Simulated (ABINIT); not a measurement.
**HgS (Cinnabar): G0W0 with and without spin-orbit coupling**

Is the spin-orbit change of the gap of HgS (Cinnabar) the same in DFT and in GW?

Program: ABINIT 10.8.3. Level of theory: PBE and many-body steps on it, plane waves. Results are calculated unless marked as measured.

**1. The structure**

Symmetry: P3_221, No. 154, trigonal system. Conventional cell: a = 4.145 Å, b = 4.145 Å, c = 9.496 Å, α = 90.00°, β = 90.00°, γ = 120.00°. Hg has 2 S at 2.37 Å nearest. Nearest to S lie 2 Hg at 2.37 Å. Farther neighbours and most contacts between anions are not listed.

The cell and positions come from the Crystallography Open Database and are kept as given unless a step says otherwise. Spin-orbit coupling is left out unless a step names it.

**2. Empty states on the mesh, 3×3×1 mesh, 123 bands**

This step: ABINIT 10.8.3; DFT, PBE, plane waves, norm-conserving pseudopotentials.

The sums over transitions need many empty states on a uniform mesh; this step solves for them.

Input file run.abi:

```
acell 3*1.0 Angstrom
rprim 
  4.145000000008 -0.000000000002 0.000000000000
  -2.072500000002 3.589675298694 0.000000000000
  0.000000000000 0.000000000000 9.496000000000
ntypat 2
znucl 80 16
natom 6
typat 1 1 1 2 2 2
xred 
  0.719800000000 0.000000000000 0.666666666667
  0.000000000000 0.719800000000 0.333333333333
  0.280200000000 0.280200000000 -0.000000000000
  0.488900000000 0.000000000000 0.166666666667
  0.000000000000 0.488900000000 0.833333333333
  0.511100000000 0.511100000000 0.500000000000
pp_dirpath "pseudos"
pseudos "Hg.upf, S.upf"
ecut 29
ngkpt 3 3 1
nshiftk 1
shiftk 0 0 0
kptopt 1
chksymbreak 0
iscf -2
irdden 1
istwfk *1
nband 123
nbdbuf 10
tolwfr 1e-09
nstep 60
prtvol 0
indata_prefix "in"
outdata_prefix "out"
tmpdata_prefix "tmp"
```

Started as:

```bash
$ OMP_NUM_THREADS=1 mpirun -n 3 abinit run.abi > log
```

Numbers of over 12 decimals in the logs are rounded to 6 here.

The program printed:

```text
.Version 10.8.3 of ABINIT. v10.8.2 released Aug 2026.

 Symmetries : space group P3_2 2 1 (#154); Bravais hP (primitive hexag.)
[... echo of the input left out ...]
== DATASET  1 ==================================================================
-   mpi_nproc: 3, omp_nthreads: 1 (-1 if OMP is not activated)

--- !DatasetInfo
iteration_state: {dtset: 1, }
dimensions: {natom: 6, nkpt: 3, mband: 123, nsppol: 1, nspinor: 1, nspden: 1, mpw: 7195, }
cutoff_energies: {ecut:  29.0, pawecutdg:  -1.0, }
[...]
1.30752    1.33939    1.33939    1.35602    1.35602    1.39292    1.40765    1.40765
   1.42732    1.43244    1.44571    1.46648    1.46648    1.47807    1.47808    1.50454
   1.51992    1.52166    1.53351
 prteigrs : prtvol=0 or 1, do not print more k-points.

== END DATASET(S) ==============================================================
================================================================================

 -outvars: echo values of variables after computation  --------
            nband         123
             nkpt           3
          spgroup         154
 [... the other variables as echoed above ...]

 Calculation completed.
```

Run time: 29 s. Hardware: 3 MPI ranks of Arm Neoverse V2, shared host; peak memory 0.3 GiB; 87 s of CPU time.

Numbers from this step:

| Item | Value |
| --- | --- |
| gap | 1.431 eV |
| k of the valence top | 0, 0, 0 |
| k of the conduction bottom | 0, 0, 0 |
| least direct gap | 1.431 eV |
| k points computed | 3 |
| lowest point of the top converged band, above the valence top | 32.37 eV |

On this mesh the gap is 1.431 eV.

The density comes from a self-consistent run that is not shown.

**3. Screening, 3×3×1 mesh, 113 bands, screening to 95.2 eV**

The RPA dielectric matrix is built and inverted for each q.

This step: RPA screening on PBE, plane waves, norm-conserving pseudopotentials.

run.abi, as its differences from that of step 2:

```diff
@@ -24,10 +24,11 @@
 chksymbreak 0
-iscf -2
-irdden 1
 istwfk *1
-nband 123
-nbdbuf 10
-tolwfr 1e-09
-nstep 60
-prtvol 0
+occopt 1
+irdwfk 1
+optdriver 3
+nband 113
+ecuteps 3.5
+inclvkb 0
+awtr 1
+symchi 1
 indata_prefix "in"
```

Started as:

```bash
$ OMP_NUM_THREADS=1 mpirun -n 4 abinit run.abi > log
```

The program printed:

```text
.Version 10.8.3 of ABINIT. v10.8.2 released Aug 2026.

 Symmetries : space group P3_2 2 1 (#154); Bravais hP (primitive hexag.)
[... echo of the input left out ...]
== DATASET  1 ==================================================================
-   mpi_nproc: 4, omp_nthreads: 1 (-1 if OMP is not activated)

--- !DatasetInfo
iteration_state: {dtset: 1, }
dimensions: {natom: 6, nkpt: 3, mband: 113, nsppol: 1, nspinor: 1, nspden: 1, mpw: 7195, }
cutoff_energies: {ecut:  29.0, pawecutdg:  -1.0, }
electrons: {nelect:   7.80000000E+01, charge:   0.00000000E+00, occopt:   1.00000000E+00, tsmear:   1.00000000E-02, }

 SCREENING: Calculation of the susceptibility and dielectric matrices

 Based on a program developped by R.W. Godby, V. Olevano, G. Onida, and L. Reining.
 Incorporated in ABINIT by V. Olevano, G.-M. Rignanese, and M. Torrent.
.Using double precision arithmetic ; gwpc =  8

[... cell and pseudopotentials left out ...]
--------------------------------------------------------------------------------

 ==== K-mesh for the wavefunctions ====
 Number of points in the irreducible wedge :     3
[... list of points left out ...]
 Together with  6 symmetry operations and time-reversal symmetry
 yields     9 points in the full Brillouin Zone.

 ==== Q-mesh for the screening function ====
 Number of points in the irreducible wedge :     3
[... list of points left out ...]
 Together with  6 symmetry operations and time-reversal symmetry
 yields     9 points in the full Brillouin Zone.

 setmesh: FFT mesh size selected  =    24x   24x   60
          total number of points  =        34560

 vcoul_init : cutoff-mode = AUXILIARY_FUNCTION
 q-points for optical limit:   1
     1)      0.000010    0.000020    0.000030

- screening: taking advantage of time-reversal symmetry
- Maximum band index for partially occupied states nbvw = 39
- Remaining bands to be divided among processors   nbcw = 74
- Number of bands treated by each node ~18

 Number of electrons calculated from density =   78.0000; Expected =   78.0000
 average of density, n =  0.081805
 r_s =    1.4290
 omega_plasma =   27.5895 [eV]

 calculating chi0 at frequencies [eV] :
  1    0.000000E+00    0.000000E+00
  2    0.000000E+00    2.758954E+01

--------------------------------------------------------------------------------
  q-point number  1        q = ( 0.000000, 0.000000, 0.000000) [r.l.u.]
--------------------------------------------------------------------------------
[... chi0 elements left out ...]
 For q-point:  0.000010 0.000020 0.000030
  dielectric constant =   9.1583
  dielectric constant without local fields =  10.6796

  Average fulfillment of the sum rule on Im[epsilon] for q-point    1 :     45.51  [%]
[... wings left out ...]
  q-point number  2        q = ( 0.333333, 0.000000, 0.000000) [r.l.u.]
--------------------------------------------------------------------------------
[... chi0 elements left out ...]
  Average fulfillment of the sum rule on Im[epsilon] for q-point    2 :     46.96  [%]

 [... 1 further q-points ...]
```

Wall time 8.3 s (4 MPI ranks); peak memory 0.72 GiB.

Numbers from this step:

```yaml
eps_infinity_with_local_fields_on_this_mesh_along_the_program_s_q_direction: 9.158
the_same_without_local_fields: 10.68
plasma_frequency: 27.59 eV
plane_waves_in_the_screening_matrix: 309
```

Local fields lower ε∞ by 14 %. On a Γ-centred mesh this coarse the value itself is usually too large, while a short band sum pulls it down.

**4. Scalar-relativistic**

The self-energy is evaluated for the states that the input lists, and the levels follow from it, in one-shot runs by the linearised quasiparticle equation.

This step: G0W0 on PBE, plane waves, norm-conserving pseudopotentials.

run.abi, as its differences from that of step 3:

```diff
@@ -27,8 +27,15 @@
 irdwfk 1
-optdriver 3
+optdriver 4
 nband 113
+gwcalctyp 0
+ecutsigx 29
+symsigma 1
+nkptgw 1
+kptgw 
+  0.0000000000 0.0000000000 0.0000000000
+bdgw 
+  38 42
 ecuteps 3.5
-inclvkb 0
-awtr 1
-symchi 1
+irdscr 1
+ppmodel 1
 indata_prefix "in"
```

The program printed:

```text
.Version 10.8.3 of ABINIT. v10.8.2 released Aug 2026.

 Symmetries : space group P3_2 2 1 (#154); Bravais hP (primitive hexag.)
[... echo of the input left out ...]
== DATASET  1 ==================================================================
-   mpi_nproc: 4, omp_nthreads: 1 (-1 if OMP is not activated)

--- !DatasetInfo
iteration_state: {dtset: 1, }
dimensions: {natom: 6, nkpt: 3, mband: 113, nsppol: 1, nspinor: 1, nspden: 1, mpw: 7195, }
cutoff_energies: {ecut:  29.0, pawecutdg:  -1.0, }
electrons: {nelect:   7.80000000E+01, charge:   0.00000000E+00, occopt:   1.00000000E+00, tsmear:   1.00000000E-02, }

 SIGMA: Calculation of the GW corrections

 Based on a program developped by R.W. Godby, V. Olevano, G. Onida, and L. Reining.
 Incorporated in ABINIT by V. Olevano, G.-M. Rignanese, and M. Torrent.
.Using double precision arithmetic ; gwpc =  8

[... cell and pseudopotentials left out ...]
--------------------------------------------------------------------------------

 ==== K-mesh for the wavefunctions ====
 Number of points in the irreducible wedge :     3
[... list of points left out ...]
 Together with  6 symmetry operations and time-reversal symmetry
 yields     9 points in the full Brillouin Zone.

 ==== Q-mesh for screening function ====
 Number of points in the irreducible wedge :     3
[... list of points left out ...]
 Together with  6 symmetry operations and time-reversal symmetry
 yields     9 points in the full Brillouin Zone.

 vcoul_init : cutoff-mode = AUXILIARY_FUNCTION
 q-points for optical limit:   1
     1)      0.000010    0.000020    0.000030
 setmesh: FFT mesh size selected  =    36x   36x   90
          total number of points  =       116640

 Number of electrons calculated from density =   78.0000; Expected =   78.0000
 average of density, n =  0.081805
 r_s =    1.4290
 omega_plasma =   27.5895 [eV]

 === KS Band Gaps ===
  >>>> For spin  1
   Minimum direct gap =   1.4304 [eV], located at k-point      :   0.0000  0.0000  0.0000
   Fundamental gap    =   1.4304 [eV], Top of valence bands at :   0.0000  0.0000  0.0000
                                       Bottom of conduction at :   0.0000  0.0000  0.0000
 SIGMA fundamental parameters:
 PLASMON POLE MODEL  1
 number of plane-waves for SigmaX                 7195
 number of plane-waves for SigmaC and W            309
 number of plane-waves for wavefunctions          7195
 number of bands                                   113
 number of independent spin polarizations            1
 number of spinorial components                      1
 number of k-points in IBZ                           3
 number of q-points in IBZ                           3
 number of symmetry operations                       6
 number of k-points in BZ                            9
 number of q-points in BZ                            9
 number of frequencies for dSigma/dE                 9
 frequency step for dSigma/dE [eV]                0.25
 number of omega for Sigma on real axis              0
 max omega for Sigma on real axis  [eV]           0.00
 zcut for avoiding poles [eV]                     0.10

 EPSILON^-1 parameters (SCR file):
 dimension of the eps^-1 matrix on file            309
 dimension of the eps^-1 matrix used               309
 number of plane-waves for wavefunctions          7195
 number of bands                                   113
 number of q-points in IBZ                           3
 number of frequencies                               2
 number of real frequencies                          1
 number of imag frequencies                          1

 matrix elements of self-energy operator (all in [eV])

 Perturbative Calculation

--- !SelfEnergy_ee
iteration_state: {dtset: 1, }
kpoint     : [   0.000,    0.000,    0.000, ]
spin       : 1
KS_gap     :    1.430
QP_gap     :    2.308
Delta_QP_KS:    0.877
data: !SigmaeeData |
     Band     E0 <VxcDFT>   SigX SigC(E0)      Z dSigC/dE  Sig(E)    E-E0       E
       38   5.547 -14.916 -17.893   2.913   0.785  -0.274 -14.966  -0.051   5.497
       39   5.547 -14.916 -17.893   2.913   0.785  -0.274 -14.966  -0.051   5.497
       40   6.978 -14.967 -11.569  -2.367   0.802  -0.247 -14.140   0.827   7.805
       41   8.923 -11.779  -7.647  -3.272   0.815  -0.228 -11.079   0.700   9.623
       42   8.923 -11.779  -7.647  -3.272   0.815  -0.228 -11.079   0.700   9.623

== END DATASET(S) ==============================================================
================================================================================

 -outvars: echo values of variables after computation  --------
           etotal      0.0000000000E+00
            nband         113
             nkpt           3
          spgroup         154
 [... the other variables as echoed above ...]

 Calculation completed.
```

Wall time 4.7 s (4 MPI ranks); peak memory 0.72 GiB; 18 s of CPU time.

This step gave:

| Property | Result |
| --- | --- |
| G0W0 gap on the points computed | 2.308 eV |
| starting gap on the mesh | 1.431 eV |
| k of the valence top | 0, 0, 0 |
| k of the conduction bottom | 0, 0, 0 |
| Z at the valence top | 0.785 |
| Z at the conduction bottom | 0.802 |
| least direct G0W0 gap on the computed points | 2.308 eV |

The gap on the mesh goes from 1.43 eV to 2.31 eV, a correction of +0.88 eV.

**5. Empty states on the mesh, 3×3×1 mesh, 248 bands**

This step: DFT, PBE with spin-orbit coupling, plane waves, norm-conserving pseudopotentials.

run.abi, as its differences from that of step 4:

```diff
@@ -19,2 +19,3 @@
 ecut 29
+nspinor 2
 ngkpt 3 3 1
@@ -24,18 +25,10 @@
 chksymbreak 0
+iscf -2
+irdden 1
 istwfk *1
-occopt 1
-irdwfk 1
-optdriver 4
-nband 113
-gwcalctyp 0
-ecutsigx 29
-symsigma 1
-nkptgw 1
-kptgw 
-  0.0000000000 0.0000000000 0.0000000000
-bdgw 
-  38 42
-ecuteps 3.5
-irdscr 1
-ppmodel 1
+nband 248
+nbdbuf 22
+tolwfr 1e-09
+nstep 60
+prtvol 0
 indata_prefix "in"
```

Started as:

```bash
$ OMP_NUM_THREADS=1 mpirun -n 3 abinit run.abi > log
```

The program printed:

```text
.Version 10.8.3 of ABINIT. v10.8.2 released Aug 2026.

 Symmetries : space group P3_2 2 1 (#154); Bravais hP (primitive hexag.)
[... echo of the input left out ...]
== DATASET  1 ==================================================================
-   mpi_nproc: 3, omp_nthreads: 1 (-1 if OMP is not activated)

--- !DatasetInfo
iteration_state: {dtset: 1, }
dimensions: {natom: 6, nkpt: 3, mband: 248, nsppol: 1, nspinor: 2, nspden: 1, mpw: 7195, }
cutoff_energies: {ecut:  29.0, pawecutdg:  -1.0, }
[...]
1.46646    1.46646    1.47360    1.47360    1.48318    1.48318    1.50295    1.50296
   1.51859    1.51870    1.52015    1.52105    1.53246    1.53351    1.53546    1.54103
 prteigrs : prtvol=0 or 1, do not print more k-points.

== END DATASET(S) ==============================================================
================================================================================

 -outvars: echo values of variables after computation  --------
            nband         248
             nkpt           3
          spgroup         154
 [... the other variables as echoed above ...]

 Calculation completed.
```

The job ended after 3.5 min (3 MPI ranks; peak memory 0.46 GiB; 11 min of CPU time).

Numbers from this step:

* gap: 1.431 eV
* k of the valence top: 0, 0, 0
* k of the conduction bottom: 0, 0, 0
* least direct gap: 1.431 eV
* k points computed: 3
* lowest point of the top converged band, above the valence top: 32.36 eV

On this mesh the gap is 1.431 eV.

The density comes from a self-consistent run that is not shown, made with spin-orbit coupling and fully relativistic files.

**6. Screening, 3×3×1 mesh, 226 bands, screening to 95.2 eV**

This step: RPA screening on PBE with spin-orbit coupling, plane waves, norm-conserving pseudopotentials.

run.abi, as its differences from that of step 5:

```diff
@@ -25,10 +25,11 @@
 chksymbreak 0
-iscf -2
-irdden 1
 istwfk *1
-nband 248
-nbdbuf 22
-tolwfr 1e-09
-nstep 60
-prtvol 0
+occopt 1
+irdwfk 1
+optdriver 3
+nband 226
+ecuteps 3.5
+inclvkb 0
+awtr 1
+symchi 1
 indata_prefix "in"
```

Started as:

```bash
$ OMP_NUM_THREADS=1 mpirun -n 4 abinit run.abi > log
```

The program printed:

```text
.Version 10.8.3 of ABINIT. v10.8.2 released Aug 2026.

 Symmetries : space group P3_2 2 1 (#154); Bravais hP (primitive hexag.)
[... echo of the input left out ...]
== DATASET  1 ==================================================================
-   mpi_nproc: 4, omp_nthreads: 1 (-1 if OMP is not activated)

--- !DatasetInfo
iteration_state: {dtset: 1, }
dimensions: {natom: 6, nkpt: 3, mband: 226, nsppol: 1, nspinor: 2, nspden: 1, mpw: 7195, }
cutoff_energies: {ecut:  29.0, pawecutdg:  -1.0, }
electrons: {nelect:   7.80000000E+01, charge:   0.00000000E+00, occopt:   1.00000000E+00, tsmear:   1.00000000E-02, }

 SCREENING: Calculation of the susceptibility and dielectric matrices

 Based on a program developped by R.W. Godby, V. Olevano, G. Onida, and L. Reining.
 Incorporated in ABINIT by V. Olevano, G.-M. Rignanese, and M. Torrent.
.Using double precision arithmetic ; gwpc =  8

[... cell and pseudopotentials left out ...]
--------------------------------------------------------------------------------

 ==== K-mesh for the wavefunctions ====
 Number of points in the irreducible wedge :     3
[... list of points left out ...]
 Together with  6 symmetry operations and time-reversal symmetry
 yields     9 points in the full Brillouin Zone.

 ==== Q-mesh for the screening function ====
 Number of points in the irreducible wedge :     3
[... list of points left out ...]
 Together with  6 symmetry operations and time-reversal symmetry
 yields     9 points in the full Brillouin Zone.

 setmesh: FFT mesh size selected  =    24x   24x   60
          total number of points  =        34560

 vcoul_init : cutoff-mode = AUXILIARY_FUNCTION
 q-points for optical limit:   1
     1)      0.000010    0.000020    0.000030

- screening: taking advantage of time-reversal symmetry
- Maximum band index for partially occupied states nbvw = 78
- Remaining bands to be divided among processors   nbcw = 148
- Number of bands treated by each node ~37

 Number of electrons calculated from density =   78.0000; Expected =   78.0000
 average of density, n =  0.081805
 r_s =    1.4290
 omega_plasma =   27.5895 [eV]

 calculating chi0 at frequencies [eV] :
  1    0.000000E+00    0.000000E+00
  2    0.000000E+00    2.758954E+01

--------------------------------------------------------------------------------
  q-point number  1        q = ( 0.000000, 0.000000, 0.000000) [r.l.u.]
--------------------------------------------------------------------------------
[... chi0 elements left out ...]
 For q-point:  0.000010 0.000020 0.000030
  dielectric constant =   9.3197
  dielectric constant without local fields =  10.8276

  Average fulfillment of the sum rule on Im[epsilon] for q-point    1 :     45.66  [%]
[... wings left out ...]
  q-point number  2        q = ( 0.333333, 0.000000, 0.000000) [r.l.u.]
--------------------------------------------------------------------------------
[... chi0 elements left out ...]
  Average fulfillment of the sum rule on Im[epsilon] for q-point    2 :     47.98  [%]

 [... 1 further q-points ...]
```

Elapsed: 60 s, on 4 MPI ranks; peak memory 2 GiB; 4 min of CPU time.

Numbers from this step:

* ε∞ with local fields, on this mesh, along the program's q direction: 9.320
* the same without local fields: 10.83
* plasma frequency: 27.59 eV
* plane waves in the screening matrix: 309

[end of part 1 of 2]

[Paths, hosts, dates, memory and timing lines, banners, echoed tables and standing remarks are left out of the program output.]

[Logs are printed without paths, hosts, clocks, repeated set-up lines and the standing remarks that a program may print on its own settings, such as how far it seeks lower states.]

[Runs of the session that timed out or met a known fault of the program may be left out.]

[Hosts, paths, dates, database ids (printed as entryN), source tags and the programs' standing remarks are cut or masked in the printed files.]

[G0W0 gaps are taken among the corrected bands and points alone; a level outside them can change the order at an edge.]

[Where the unnamed code stands beside ABINIT at settings called matched, ABINIT's density can come from a denser mesh and the files from another edition; pairs whose starting gaps differed by over 0.03 eV were left out, so agreement reads better than it is.]
